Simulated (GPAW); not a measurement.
**SnBr2 (P-3m1): G0W0 on several meshes in GPAW**

Wanted: mesh dependence and cost of G0W0 for SnBr2 (P-3m1).

Method: LDA and many-body steps on it, plane waves, in GPAW 26.7.0.

Most raw output is cut from this account.

## 1. The structure

It takes space group P-3m1 (No. 164, trigonal). Conventional cell: a = 4.330 Å, b = 4.330 Å, c = 6.560 Å, α = 90.00°, β = 90.00°, γ = 120.00°. Nearest to Sn lie 6 Br at 3.01 Å. Nearest to Br lie 3 Sn at 3.01 Å. Farther neighbours and most contacts between anions are not listed.

Structure file:

```cif
data_structure
_symmetry_space_group_name_H-M 'P-3m1'
_symmetry_Int_Tables_number 164
_cell_length_a 4.3298
_cell_length_b 4.3298
_cell_length_c 6.5599
_cell_angle_alpha 90.000
_cell_angle_beta 90.000
_cell_angle_gamma 120.000
_cell_volume 106.50
loop_
_atom_site_label
_atom_site_type_symbol
_atom_site_symmetry_multiplicity
_atom_site_Wyckoff_symbol
_atom_site_fract_x
_atom_site_fract_y
_atom_site_fract_z
_atom_site_occupancy
Sn1 Sn 1 b 0.00000 0.00000 0.50000 1
Br1 Br 2 d 0.66667 0.33333 0.24500 1
```

The cell and positions are those that the Materials Project relaxed with its own functionals (PBE, PBE+U or r2SCAN), kept fixed.

## 2. Empty states on the mesh, 3×3×2 mesh, 368 bands

This step: GPAW 26.7.0; DFT, LDA, plane waves, PAW.

The sums over transitions need many empty states on a uniform mesh; this step solves for them.

Contents of run.py:

```python
import json
import numpy as np
from gpaw.mpi import world
from gpaw import GPAW

calc = GPAW('gs.gpw').fixed_density(kpts={'size': (3, 3, 2), 'gamma': True},
    parallel={'domain': 1, 'band': 1},
    txt='nscf.txt')
calc.diagonalize_full_hamiltonian(nbands=368)
calc.write('full.gpw', mode='all')
res = {}
kpts = calc.get_ibz_k_points()
res['kpts'] = kpts
res['eigenvalues'] = [calc.get_eigenvalues(kpt=k) for k in range(len(kpts))]
res['n_electrons'] = calc.get_number_of_electrons()

if world.rank == 0:
    with open('result.json', 'w') as f:
        json.dump(res, f, default=lambda x: x.tolist())
```

Launch:

```
> mpirun -n 4 gpaw python run.py
```

Run time: 40 s. Hardware: 4 MPI ranks of Arm Neoverse V1, shared host; peak memory 2 GiB.

Numbers from this step:

```yaml
gap: 1.749 eV
k_of_the_valence_top: 0.3333, 0.3333, 0.5
k_of_the_conduction_bottom: 0, 0, 0.5
least_direct_gap: 1.950 eV
k_points_computed: 6
lowest_point_of_the_top_converged_band_above_the_valence_top: 123.4684 eV
```

On this mesh the gap is 1.749 eV.

## 3. 3×3×2

Now the one-shot GW correction: screening in the RPA, then the self-energy of the levels asked for.

This step: G0W0 on LDA, plane waves, PAW.

Contents of run.py:

```python
import json
import numpy as np
from gpaw.mpi import world
from gpaw.response.g0w0 import G0W0

gw = G0W0('full.gpw',
    filename='gw',
    kpts=[0, 1, 5],
    bands=(12, 16),
    ecut=39,
    nbands=58,
    integrate_gamma='WS',
    ppa=True)
gw.calculate()
res = {mode: {k: v for k, v in r.items() if k != 'sigma_eskwn'}
       for mode, r in gw.all_results.items()}

if world.rank == 0:
    with open('result.json', 'w') as f:
        json.dump(res, f, default=lambda x: x.tolist())
```

Launch:

```
> mpirun -n 4 gpaw python run.py
```

The job ended after 13 s (4 MPI ranks; peak memory 1.1 GiB; 53 s of CPU time).

Numbers from this step:

* G0W0 gap on the points computed: 2.681 eV
* least direct G0W0 gap on the computed points: 2.899 eV
* Z at the valence top: 0.7976
* Z at the conduction bottom: 0.8174
* starting gap on the mesh: 1.749 eV
* k of the valence top: 0.3333, 0.3333, 0.5
* k of the conduction bottom: 0, 0, 0.5

The gap on the mesh goes from 1.75 eV to 2.68 eV, a correction of +0.93 eV.

## 4. Empty states on the mesh, 3×3×4 mesh, 68 bands

This step: DFT, LDA, plane waves, PAW.

Contents of run.py:

```python
import json
import numpy as np
from gpaw.mpi import world
from gpaw import GPAW

calc = GPAW('gs.gpw').fixed_density(kpts={'size': (3, 3, 4), 'gamma': True},
    nbands=79,
    convergence={'bands': 68},
    txt='nscf.txt')
calc.write('full.gpw', mode='all')
res = {}
kpts = calc.get_ibz_k_points()
res['kpts'] = kpts
res['eigenvalues'] = [calc.get_eigenvalues(kpt=k) for k in range(len(kpts))]
res['n_electrons'] = calc.get_number_of_electrons()

if world.rank == 0:
    with open('result.json', 'w') as f:
        json.dump(res, f, default=lambda x: x.tolist())
```

Launch:

```
> mpirun -n 4 gpaw python run.py
```

Elapsed: 20 s, on 4 MPI ranks; peak memory 0.7 GiB; 79 s of CPU time.

Numbers from this step:

| Quantity | Value |
| --- | --- |
| gap | 1.749 eV |
| k of the valence top | 0.3333, 0.3333, 0.5 |
| k of the conduction bottom | 0, 0, 0.5 |
| least direct gap | 1.950 eV |
| k points computed | 10 |
| lowest point of the top converged band, above the valence top | 33.73 eV |

On this mesh the gap is 1.749 eV.

## 5. 3×3×4

This step: G0W0 on LDA, plane waves, PAW.

Contents of run.py:

```python
import json
import numpy as np
from gpaw.mpi import world
from gpaw.response.g0w0 import G0W0

gw = G0W0('full.gpw',
    filename='gw',
    kpts=[0, 2, 9],
    bands=(12, 16),
    ecut=39,
    nbands=58,
    integrate_gamma='WS',
    ppa=True)
gw.calculate()
res = {mode: {k: v for k, v in r.items() if k != 'sigma_eskwn'}
       for mode, r in gw.all_results.items()}

if world.rank == 0:
    with open('result.json', 'w') as f:
        json.dump(res, f, default=lambda x: x.tolist())
```

Launch:

```
> mpirun -n 4 gpaw python run.py
```

Elapsed: 24 s, on 4 MPI ranks; peak memory 1.1 GiB; 95 s of CPU time.

This step gave:

| Item | Value |
| --- | --- |
| G0W0 gap on the points computed | 2.702 eV |
| least direct G0W0 gap on the computed points | 2.916 eV |
| Z at the valence top | 0.7987 |
| Z at the conduction bottom | 0.8187 |
| starting gap on the mesh | 1.749 eV |
| k of the valence top | 0.3333, 0.3333, 0.5 |
| k of the conduction bottom | 0, 0, 0.5 |

Against G0W0 in GPAW (3×3×2 mesh, 58 bands, screening to 39 eV, Godby-Needs plasmon pole), the gap moves by +0.022 eV.

## 6. The runs together

Times are wall times on 4 MPI ranks of Arm Neoverse V1, shared host, good to a factor of about two.

```csv
run,mesh,bands,screening cutoff (eV),DFT gap (eV),gap on the mesh (eV),direct (eV),time
3×3×2,3×3×2,58,39,1.749,2.681,2.899,13 s
3×3×4,3×3×4,58,39,1.749,2.702,2.916,24 s
```

## 7. What came out

```
3×3×2        : 2.681 eV
3×3×4        : 2.702 eV
known limits : not at the basis limit; no spin-orbit coupling; coarse k mesh
```

In words: 3×3×4: +0.022 eV against 3×3×2. Bands and cutoff are finite, so the gap is not at the basis limit. The miss can reach some tenths of an eV and take either sign; the mesh is an error of its own. These stock PAW sets were not made for GW; the filled d or f shell of Br lies in the frozen core, which bears on start and correction. In the G0W0 runs levels were corrected at 3 k points alone, so a gap called «on the mesh» is the least over those, and an edge elsewhere would be missed. The 3×3×2 mesh is coarse for this cell, which bears on the long-range parts of exchange and screening. Mesh or cutoff lie under what a gap needs, so these runs test behaviour and cost; their gaps are not to be quoted. The many-body steps are scalar-relativistic: spin-orbit coupling is not in them.

[Paths, hosts, dates, memory and timing lines, banners, echoed tables and standing remarks are left out of the program output.]

[Logs are printed without paths, hosts, clocks, repeated set-up lines and the standing remarks that a program may print on its own settings, such as how far it seeks lower states.]

[Runs of the session that timed out or met a known fault of the program may be left out.]

[Hosts, paths, dates, database ids (printed as entryN), source tags and the programs' standing remarks are cut or masked in the printed files.]
